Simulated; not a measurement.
**GaN (P6_3mc): relaxing the cell for a phonon run**

Wanted: the relaxed cell of GaN (P6_3mc).

Method: DFT LDA, scalar-relativistic, plane waves, PAW; PAW set soft_1.

**Measured values to reproduce.**

For GaN, wurtzite (bulk w-GaN, literature), “Vacancy defect in bulk and at (10overline10) surface of GaN: A combined first-principles theoretical and experimental analysis” (2017, arxiv:1710.05670) quotes earlier work: lattice constant a (a, Expt. column of Table I) 3.189 Å; lattice constant c (c, Expt. column of Table I) 5.186 Å.

For GaN, wurtzite (quoted literature value, sample not specified), “Momentum selectivity and anisotropy effects in the nitrogen K-edge resonant inelastic X-ray scattering from GaN” (2004, arxiv:cond-mat/0412304) quotes earlier work: band gap (experimental optical band gap (direct, Gamma)) 3.4 eV [Rounded literature optical gap quoted in passing for comparison with the calculation …].

The database entry behind the starting cell differs from later determinations by our own check (about 0.3 % short, ideal inner coordinate), so it need not match the best structure at ambient conditions.

## Step 1: The starting structure

Symmetry: P6_3mc, No. 186, hexagonal system. Conventional cell: a = 3.180 Å, b = 3.180 Å, c = 5.166 Å, α = 90.00°, β = 90.00°, γ = 120.00°. Nearest to Ga lie 4 N at 1.94 to 1.95 Å. Nearest to N lie 4 Ga at 1.94 to 1.95 Å. Farther neighbours and most contacts between anions are not listed.

## Step 2: A coarse first look

A quick single point on a coarse mesh tells whether the cell has a gap and how far it is from rest, which sets the k mesh and smearing that follow.

input.yaml

```yaml
crystal:
  lattice:
    - [3.18, 0.0, 0.0]
    - [-1.59, 2.753960784, 0.0]
    - [0.0, 0.0, 5.166]
  atoms:
    - { symbol: Ga, position: [0.3333333333, 0.6666666667, 0.0] }
    - { symbol: Ga, position: [0.6666666667, 0.3333333333, 0.5] }
    - { symbol: "N", position: [0.3333333333, 0.6666666667, 0.375] }
    - { symbol: "N", position: [0.6666666667, 0.3333333333, 0.875] }
kpoints:
  mp_grid: { grid: [6, 6, 4] }
hamiltonian:
  xc: lda
  pseudopotentials: { kind: paw, paw: { folder: soft_1 }, xc_functional: pbe }
scf:
  occupations: { method: gaussian, width: 0.1 }
output:
  forces: true
  stress: true
  eigenvalues: true
```

On the command line:

```console
> dft run input.yaml --threads 8 --pin off --max-ram 16384MiB --backend cpu --events-out ev --progress --plain --runs-dir out
```

Numbers of over 12 decimals in the logs are rounded to 6 here.

The log of the run:

```text
Engine: dft, x86_64-unknown-linux-gnu
Pseudopotentials: kind: paw
Pseudopotential: Ga, paw, valence charge 13, recommended cutoff 420 eV (normal), soft_1/Ga.paw
Pseudopotential: N, paw, valence charge 5, recommended cutoff 420 eV (normal), soft_1/N.paw
Functional definition: SPW92
  exchange = slater_x
  correlation = pw_c
Crystal: 4 atoms, lattice volume = 45.242 Å³
[...]
--- Band table (eV; the first three rows and the last of 21) ---
  k-point 0: bands = [... 14 lower, 8.3972, 9.4082, 9.4719, 9.4719, 11.4475, 13.6672, 18.5735, 19.2163]
  k-point 1: bands = [... 14 lower, 8.5470, 8.5470, 9.3072, 9.3072, 12.6089, 13.7813, 18.1842, 18.9182]
  k-point 2: bands = [... 14 lower, 8.9200, 8.9200, 8.9200, 8.9200, 13.7026, 13.7026, 17.8467, 17.8467]
  k-point 20: bands = [... 14 lower, 5.1892, 5.1892, 7.9466, 7.9466, 15.8485, 15.8485, 16.6585, 16.6585]
[key lines of the parts left out:]
SCF converged after 9 iterations
Free energy (F): -8164.176763 eV
Fermi energy:    10.461448 eV
P = ⅓ Tr σ = -4.4966 GPa (-44.966 kbar)
```

Wall time 0.49 s (8 threads of AMD EPYC 7B13 (Zen 3), shared host); peak memory 0.41 GiB; 2.2 s of CPU time.

A gap read on the k-mesh alone can miss the band edges.

Numbers from this step:

* pressure: -4.497 GPa
* gap on the k-mesh: 1.976 eV
* volume per atom: 11.31 Å³
* direct gap on mesh: 1.976 eV

The coarse mesh shows a gap of 1.98 eV and a pressure of -4.5 GPa.

## Step 3: Relaxation

The cell and atoms are relaxed, since residual forces and stress would shift the frequencies.

input.yaml, the sections that differ from step 2:

```yaml
kpoints:
  mp_grid: { grid: [9, 9, 6] }
scf:
  occupations: { method: gaussian, width: 0.02 }
relax:
  adjacent_minimum: "off"
  f_tol: 0.005
  max_steps: 80
  cell: { stress_tol: 0.05 }
# crystal, hamiltonian, output: as in step 2
```

The log of the run:

```text
[...]
Crystal: 4 atoms, lattice volume = 45.242 Å³
Basis set: ecut = 420 eV, 881 PW (Γ)
Bands: 22, of which v1, the nominal top of the filled ones, is band 18 counted from 1 (17 counted from 0)
Symmetry: 12 space group operations
[...]
k-points: 48 of 486 (time reversal used)
[...]
SCF iter   1: F=—  HF=-8165.426036 eV  |F-HF|=—  |Δ(HF+E_count)|=         —  Δρ=1.04e-1  dr2=4.28e0  ethr=3.10e-3  ⟨swp⟩=4.8  Hψ=4289  notcnv=0
[...]
SCF iter   9: F=-8164.181415 eV  HF=-8164.181415 eV  |F-HF|=5.82e-11  |Δ(HF+E_count)|=   3.31e-8  Δρ=1.48e-6  dr2=8.64e-10  ethr=2.05e-10  ⟨swp⟩=1.9  Hψ=3607  notcnv=0
SCF 1 converged in 9 iterations: F = -8164.181415 eV  dr2 = 8.64e-10
[...]
relax step   1: F+E_penalty+E_count = -8164.18141548 eV  Δ(F+E_penalty+E_count) = +0.000e0 eV  max|allowed force component| = 1.258e-1 eV/Å  Δτ_max = 0.0000 Å  P = -4.475 GPa  Ω = 45.242 Å³  (9 SCF iters, dr2 threshold 1.00e-7 eV, accepted)
Crystal: 4 atoms, lattice volume = 44.617 Å³
Basis set: ecut = 420 eV, 869 PW (Γ)
[...]
iter 1 solved again at ethr=9.53e-6 eV; its pass at ethr=3.10e-3 eV (dr2=3.43e-3 eV) is discarded
[...]
SCF iter   5: F=-8164.196174 eV  HF=-8164.196175 eV  |F-HF|=1.09e-7  |Δ(HF+E_count)|=   4.20e-7  Δρ=3.97e-5  dr2=3.46e-7  ethr=1.11e-9  ⟨swp⟩=5.2  Hψ=4707  notcnv=0
SCF 2 converged in 5 iterations: F = -8164.196174 eV  dr2 = 3.46e-7
relax step   2: F+E_penalty+E_count = -8164.19617442 eV  Δ(F+E_penalty+E_count) = -1.476e-2 eV  max|allowed force component| = 9.268e-2 eV/Å  Δτ_max = 0.0002 Å  P = -1.823 GPa  Ω = 44.617 Å³  energy of the carried Pulay correction = +1.463e-3 eV  (5 SCF iters, dr2 threshold 4.00e-7 eV, accepted)
Crystal: 4 atoms, lattice volume = 44.186 Å³
Basis set: ecut = 420 eV, 845 PW (Γ)
[...]
SCF iter   5: F=-8164.200084 eV  HF=-8164.200084 eV  |F-HF|=6.05e-8  |Δ(HF+E_count)|=   7.24e-7  Δρ=3.24e-5  dr2=2.58e-7  ethr=1.11e-9  ⟨swp⟩=5.1  Hψ=4702  notcnv=0
SCF 3 converged in 5 iterations: F = -8164.200084 eV  dr2 = 2.58e-7
[...]
relax step   3: F+E_penalty+E_count = -8164.20008398 eV  Δ(F+E_penalty+E_count) = -3.910e-3 eV  max|allowed force component| = 3.441e-2 eV/Å  Δτ_max = 0.0019 Å  P = +0.135 GPa  Ω = 44.186 Å³  energy of the carried Pulay correction = +2.486e-3 eV  (5 SCF iters, dr2 threshold 4.00e-7 eV, accepted)
[...]
relax step   4: F+E_penalty+E_count = -8164.20012432 eV  Δ(F+E_penalty+E_count) = -4.033e-5 eV  max|allowed force component| = 1.762e-2 eV/Å  Δτ_max = 0.0007 Å  P = +0.057 GPa  Ω = 44.203 Å³  energy of the carried Pulay correction = +2.444e-3 eV  (3 SCF iters, dr2 threshold 2.24e-7 eV, accepted)
[...]
relax step   5: F+E_penalty+E_count = -8164.20012192 eV  Δ(F+E_penalty+E_count) = +2.396e-6 eV  max|allowed force component| = 2.542e-4 eV/Å  Δτ_max = 0.0008 Å  P = -0.001 GPa  Ω = 44.216 Å³  energy of the carried Pulay correction = +2.414e-3 eV  (4 SCF iters, dr2 threshold 4.06e-8 eV, accepted)
[...]
relax step   6: F+E_penalty+E_count = -8164.19789597 eV  Δ(F+E_penalty+E_count) = +2.226e-3 eV  max|allowed force component| = 2.263e-4 eV/Å  Δτ_max = 0.0000 Å  P = -0.074 GPa  Ω = 44.216 Å³  stress off target by 7.94e-2 GPa  SCF on the basis re-selected at this cell (its energy is not comparable with the rows above)  (6 SCF iters)
[...]
relax step   7: F+E_penalty+E_count = -8164.19793812 eV  Δ(F+E_penalty+E_count) = -4.215e-5 eV  max|allowed force component| = 2.221e-5 eV/Å  Δτ_max = 0.0000 Å  P = -0.001 GPa  Ω = 44.200 Å³  energy of the carried Pulay correction = +3.830e-5 eV  (4 SCF iters, dr2 threshold 1.58e-8 eV, accepted)
[...]
SCF iter   4: F=-8164.197910 eV  HF=-8164.197910 eV  |F-HF|=2.73e-12  |Δ(HF+E_count)|=  4.46e-11  Δρ=1.69e-7  dr2=1.01e-11  ethr=1.00e-12  ⟨swp⟩=3.0  Hψ=3718  notcnv=0
SCF 8 converged in 4 iterations: F = -8164.197910 eV  dr2 = 1.01e-11
relax step   8: F+E_penalty+E_count = -8164.19791021 eV  Δ(F+E_penalty+E_count) = +2.790e-5 eV  max|allowed force component| = 1.516e-5 eV/Å  Δτ_max = 0.0000 Å  P = -0.002 GPa  Ω = 44.200 Å³  stress off target by 2.74e-3 GPa  SCF on the basis re-selected at this cell (its energy is not comparable with the rows above)  (4 SCF iters)
[...]
SCF converged after 4 iterations
Free energy (F): -8164.197910 eV
[...]
Internal energy: -8164.197910 eV  (E = F + TS)
E sigma→0 (E₀):  -8164.197910 eV
Fermi energy:    10.895261 eV
[...]
--- Forces (eV/Å), atoms counted from 1 ---
  atom   1  Ga    -0.00000000    -0.00000000    -0.00001587
  atom   2  Ga     0.00000000     0.00000000    -0.00001587
  atom   3  N      0.00000000     0.00000000     0.00001446
  atom   4  N      0.00000000    -0.00000000     0.00001446
  max |Σ_I F_I| component: 2.83e-6 eV/Å
--- Stress (GPa, compression-positive) ---
       -0.002739       0.000000       0.000000
        0.000000      -0.002739       0.000000
        0.000000       0.000000       0.000485
  P = ⅓ Tr σ = -0.0017 GPa (-0.017 kbar)
--- Band table (eV; the first three rows and the last of 48) ---
  k-point 0: bands = [... 14 lower, 8.7436, 9.7750, 9.8280, 9.8280, 11.9624, 14.2040, 19.0457, 19.7431]
  k-point 1: bands = [... 14 lower, 8.8129, 8.9832, 9.7519, 9.7519, 12.6108, 14.2606, 18.8517, 19.7758]
  k-point 2: bands = [... 14 lower, 9.0044, 9.0044, 9.5468, 9.5468, 13.5880, 14.3580, 18.4442, 18.8544]
  k-point 47: bands = [... 14 lower, 5.4097, 5.4097, 8.2632, 8.2632, 16.3165, 16.3165, 17.0848, 17.0848]
--- Relaxed structure (6 steps of the walk, 6 accepted, 2 SCFs on fresh bases) ---
  F+E_penalty+E_count = -8164.19791021 eV   max|allowed force component| = 1.516e-5 eV/Å   (the final SCF, on the basis selected at the relaxed cell)
  cell:  # Å, volume = 44.2000 Å³
    - [3.151645, 5.246667075656171e-19, -5.845573317955712e-18]
    - [-1.575823, 2.729405, 2.922786658977855e-18]
    - [-9.496299295832845e-18, 0, 5.138275]
  atoms:
    - { symbol: Ga, position: [0.333333, 0.666667, -0.000699804] }
    - { symbol: Ga, position: [0.666667, 0.333333, 0.499300] }
    - { symbol: N, position: [0.333333, 0.666667, 0.375700] }
    - { symbol: N, position: [0.666667, 0.333333, 0.875700] }
```

Elapsed: 4.5 s, on 8 threads; peak memory 0.52 GiB.

Step by step:

| step | energy less that of the first step (eV) | largest force component (eV/Å) | pressure (GPa) | volume (Å³) |
| --- | --- | --- | --- | --- |
| 1 | 0.0000 | 0.1258 | -4.47 | 45.24 |
| 2 | -0.0148 | 0.0927 | -1.82 | 44.62 |
| 3 | -0.0187 | 0.0344 | 0.13 | 44.19 |
| 4 | -0.0187 | 0.0176 | 0.06 | 44.20 |
| 5 | -0.0187 | 0.0003 | 0.00 | 44.22 |
| 6* | -0.0165 | 0.0002 | -0.07 | 44.22 |
| 7 | -0.0165 | 0.0000 | 0.00 | 44.20 |
| 8* | -0.0165 | 0.0000 | 0.00 | 44.20 |

Relaxation steps marked * repeat the geometry before them on a plane-wave basis chosen anew for their cell, so energy and pressure can jump there.

The run keeps the 12 symmetry operations that it works with, so distortions that break them were not tested.

| conventional cell, symmetrised | before | after | change |
| --- | --- | --- | --- |
| a (Å) | 3.180 | 3.152 | -0.9 % |
| b (Å) | 3.180 | 3.152 | -0.9 % |
| c (Å) | 5.166 | 5.138 | -0.5 % |
| volume (Å³/atom) | 11.31 | 11.05 | -2.3 % |

Final coordinates:

```xyz
4
Lattice="3.1516 0.0000 0.0000 -1.5758 2.7294 0.0000 0.0000 0.0000 5.1383" Properties=species:S:1:pos:R:3 pbc="T T T"
Ga    0.0000    1.8196   -0.0036
Ga    1.5758    0.9098    2.5655
N     0.0000    1.8196    1.9304
N     1.5758    0.9098    4.4996
```

Numbers from this step:

| Item | Value |
| --- | --- |
| pressure | -0.001664 GPa |
| gap on the k-mesh | 2.134 eV |
| volume per atom | 11.05 Å³ |
| direct gap on mesh | 2.134 eV |

In this step the volume went from 11.31 to 11.05 Å³/atom.

## Step 4: Tight relaxation, k-mesh 9×9×6

Phonons need a cell at rest on their own settings, so the relaxation is repeated with tight tolerances on forces and stress, using the mesh and the filling of the phonon run that follows.

input.yaml

```yaml
crystal:
  lattice:
    - [3.1516453345, 0.0, 0.0]
    - [-1.5758226673, 2.7294049234, 0.0]
    - [0.0, 0.0, 5.1382747378]
  atoms:
    - { symbol: Ga, position: [0.3333333333, 0.6666666667, -0.0006998036] }
    - { symbol: Ga, position: [0.6666666667, 0.3333333333, 0.4993001964] }
    - { symbol: "N", position: [0.3333333333, 0.6666666667, 0.3756998036] }
    - { symbol: "N", position: [0.6666666667, 0.3333333333, 0.8756998036] }
kpoints:
  mp_grid: { grid: [9, 9, 6] }
hamiltonian:
  xc: lda
  pseudopotentials: { kind: paw, paw: { folder: soft_1 }, xc_functional: pbe }
scf:
  occupations: { method: fixed }
output:
  forces: true
  stress: true
  eigenvalues: true
  write_density: true
  write_potential: true
  elf: true
  volumetric_format: npy
relax:
  adjacent_minimum: "off"
  f_tol: 0.001
  max_steps: 60
  cell: { stress_tol: 0.01 }
```

The log of the run:

```text
[...]
Crystal: 4 atoms, lattice volume = 44.200 Å³
Basis set: ecut = 420 eV, 845 PW (Γ)
Bands: 22, of which v1, the nominal top of the filled ones, is band 18 counted from 1 (17 counted from 0)
Symmetry: 12 space group operations
[...]
k-points: 48 of 486 (time reversal used)
[...]
cell:  # Å, volume = 44.2000 Å³
    - [3.151645, 2.8867536331689547e-11, 0.0]
    - [-1.575823, 2.729405, 0.0]
    - [0.0, 0.0, 5.1382747378]
  atoms:
    - { symbol: Ga, position: [0.333333, 0.666667, -0.0006998036] }
    - { symbol: Ga, position: [0.666667, 0.333333, 0.4993001964] }
    - { symbol: N, position: [0.333333, 0.666667, 0.3756998036] }
    - { symbol: N, position: [0.666667, 0.333333, 0.8756998036] }
[key lines of the parts left out:]
SCF converged after 5 iterations
Free energy (F): -8164.197910 eV
Fermi energy:    9.828018 eV
P = ⅓ Tr σ = -0.0017 GPa (-0.017 kbar)
```

Elapsed: 1.4 s, on 8 threads; peak memory 0.49 GiB; 8.7 s of CPU time.

Little changed from the start: no atom moved by 0.005 Å and no cell edge by 0.1 %.

This step gave:

| Property | Result |
| --- | --- |
| pressure | -0.001666 GPa |

ELF in the ac plane at fractional y = 0.333, with atoms of Ga and N within 0.2 Å of it. It is the smooth field of the valence electrons, not physical close to the nuclei.

Values, 22 rows by 16 columns, each cell a mean:
```
0.36 0.23 0.20 0.20 0.22 0.31 0.53 0.75 0.81 0.75 0.64 0.61 0.72 0.81 0.80 0.62
0.45 0.25 0.19 0.19 0.23 0.37 0.63 0.80 0.80 0.59 0.29 0.23 0.49 0.76 0.82 0.72
0.50 0.26 0.17 0.17 0.23 0.41 0.66 0.79 0.77 0.50 0.16 0.10 0.38 0.72 0.80 0.73
0.48 0.25 0.15 0.14 0.21 0.40 0.63 0.76 0.77 0.65 0.44 0.40 0.58 0.75 0.78 0.69
0.38 0.19 0.10 0.09 0.15 0.31 0.53 0.70 0.78 0.79 0.77 0.76 0.79 0.79 0.74 0.60
0.25 0.12 0.06 0.06 0.09 0.20 0.38 0.55 0.68 0.76 0.79 0.79 0.77 0.71 0.60 0.44
0.16 0.08 0.05 0.04 0.07 0.13 0.23 0.32 0.38 0.43 0.46 0.46 0.44 0.40 0.34 0.26
0.14 0.10 0.08 0.07 0.09 0.13 0.17 0.21 0.23 0.23 0.22 0.21 0.23 0.24 0.22 0.19
0.17 0.16 0.16 0.16 0.17 0.17 0.19 0.21 0.19 0.12 0.08 0.08 0.11 0.17 0.21 0.20
0.21 0.26 0.30 0.31 0.29 0.23 0.22 0.21 0.12 0.04 0.02 0.02 0.03 0.09 0.19 0.22
0.26 0.39 0.47 0.47 0.43 0.31 0.26 0.19 0.10 0.01 0.09 0.17 0.00 0.07 0.15 0.24
0.36 0.53 0.60 0.61 0.57 0.43 0.29 0.22 0.11 0.03 0.02 0.02 0.02 0.08 0.18 0.25
0.44 0.61 0.65 0.65 0.62 0.51 0.34 0.25 0.18 0.10 0.06 0.06 0.09 0.15 0.22 0.28
0.50 0.62 0.65 0.65 0.62 0.54 0.39 0.26 0.22 0.20 0.17 0.17 0.19 0.21 0.23 0.32
0.48 0.56 0.60 0.60 0.58 0.51 0.39 0.27 0.21 0.20 0.21 0.21 0.20 0.19 0.22 0.33
0.38 0.47 0.52 0.52 0.49 0.42 0.32 0.23 0.17 0.15 0.15 0.14 0.14 0.15 0.19 0.28
0.25 0.33 0.38 0.39 0.35 0.28 0.20 0.14 0.10 0.08 0.07 0.07 0.07 0.08 0.11 0.17
0.16 0.21 0.24 0.24 0.22 0.18 0.13 0.09 0.07 0.06 0.05 0.05 0.05 0.06 0.08 0.11
0.14 0.17 0.18 0.19 0.17 0.15 0.13 0.12 0.11 0.12 0.13 0.13 0.12 0.11 0.11 0.12
0.17 0.18 0.19 0.19 0.18 0.17 0.18 0.22 0.28 0.33 0.36 0.36 0.34 0.30 0.24 0.19
0.21 0.20 0.21 0.21 0.21 0.21 0.27 0.40 0.53 0.60 0.63 0.63 0.62 0.57 0.46 0.30
0.27 0.22 0.21 0.21 0.21 0.25 0.38 0.59 0.73 0.77 0.76 0.75 0.76 0.75 0.66 0.45
```
Columns run along a (3.2 Å), rows up along c (5.1 Å). Atoms in or near the plane, at fractional coordinates: Ga at (0.67, 0.50), N at (0.67, 0.88).

Electrostatic potential energy in the ac plane at fractional y = 0.333, with atoms of Ga and N within 0.2 Å of it. With pseudopotentials it is smooth inside the atoms' cores, unlike the true potential.

Values in eV, 22 rows by 16 columns, each cell a mean:
```
  6   3   2   2   3   5   7   7  -5 -19 -27 -28 -23 -10   4   8
  8   6   4   4   5   7   8   2 -16 -31 -33 -33 -33 -22  -3   8
 10   9   8   8   9   9  10   1 -18 -33 -33 -33 -33 -25  -5   9
 11  12  11  11  11  11  11   5 -12 -27 -33 -33 -30 -18   1  11
 13  13  12  12  13  13  12  10   1 -12 -20 -21 -15  -3   8  12
 13  13  13  13  13  13  12  11   9   5   1   0   3   8  11  12
 12  13  13  13  13  12  11   9   6   3   2   2   3   5   8  11
 11  12  13  13  12  11   9   4   1   3   6   6   4   1   2   7
  8  11  12  13  12  10   4   0   5  17  27  29  21   9   1   2
  6  11  12  12  11   8   1   2  17  36  40  40  37  24   5   0
  5  10  12  12  11   7   0   5  24  41  41  41  41  32  10   0
  6  10  11  11  11   8   1   3  19  38  40  41  39  26   7   0
  8  10  11  11  10   9   4   0   7  21  32  33  25  11   1   2
 10  11  11  11  11  10   8   3   1   4   8   9   5   1   2   7
 12  12  12  12  12  12  11   8   5   2   1   1   2   4   7  10
 13  13  13  13  13  13  12  11  10   9   7   7   8  10  11  12
 13  13  13  13  13  13  13  13  12  12  11  11  12  12  12  13
 12  12  11  11  11  12  12  13  13  13  13  13  13  13  13  12
 10   9   8   8   9  10  11  12  13  13  13  13  13  13  12  12
  8   6   4   4   5   7  10  11  12  13  13  13  13  13  12  11
  6   3   2   2   3   5   8  10  11  11  11  11  11  12  11   9
  5   2   1   1   2   4   7   9   8   3  -3  -4   0   7  10   9
```
Columns run along a (3.2 Å; values clipped at the 3rd and 97th percentile), rows up along c (5.1 Å). Atoms in or near the plane, at fractional coordinates: Ga at (0.67, 0.50), N at (0.67, 0.88).

Valence density in the ac plane at fractional y = 0.333, with atoms of Ga and N within 0.2 Å of it. It is the smooth field of the valence electrons, not physical close to the nuclei.

Ten steps, logarithmic in the rise over the least value, from '0' (0 e/Å³) to '9' (44 e/Å³):
```
1111111223343321
1100111234444321
1000011234444421
1000001234444321
0000001123444321
0000000123333211
0000000112222110
0000000011221110
0000000011121110
0000000112332210
0000000124665311
0000001246897521
1000011247998521
1111111247897521
1111111124665321
1111111112333211
1111111111111110
0011100000000000
0000000000000000
0000000000000000
0000000000000000
0000000000000000
0000000000000000
0000000000000000
0011100111111110
1111111112222211
```
Columns run along a (3.2 Å), rows up along c (5.1 Å). Atoms in or near the plane, at fractional coordinates: Ga at (0.67, 0.50), N at (0.67, 0.88).

The largest force component left is 0.016 meV/Å and the pressure is -0.002 GPa, within the tolerances set. The cell now holds 11.05 Å³/atom.

(Part 1 of 2 ends here.)

[Logs are printed without paths, hosts, clocks, repeated set-up lines and the standing remarks that a program may print on its own settings, such as how far it seeks lower states.]

[Hosts, paths, dates, database ids (printed as entryN), source tags and the programs' standing remarks are cut or masked in the printed files.]
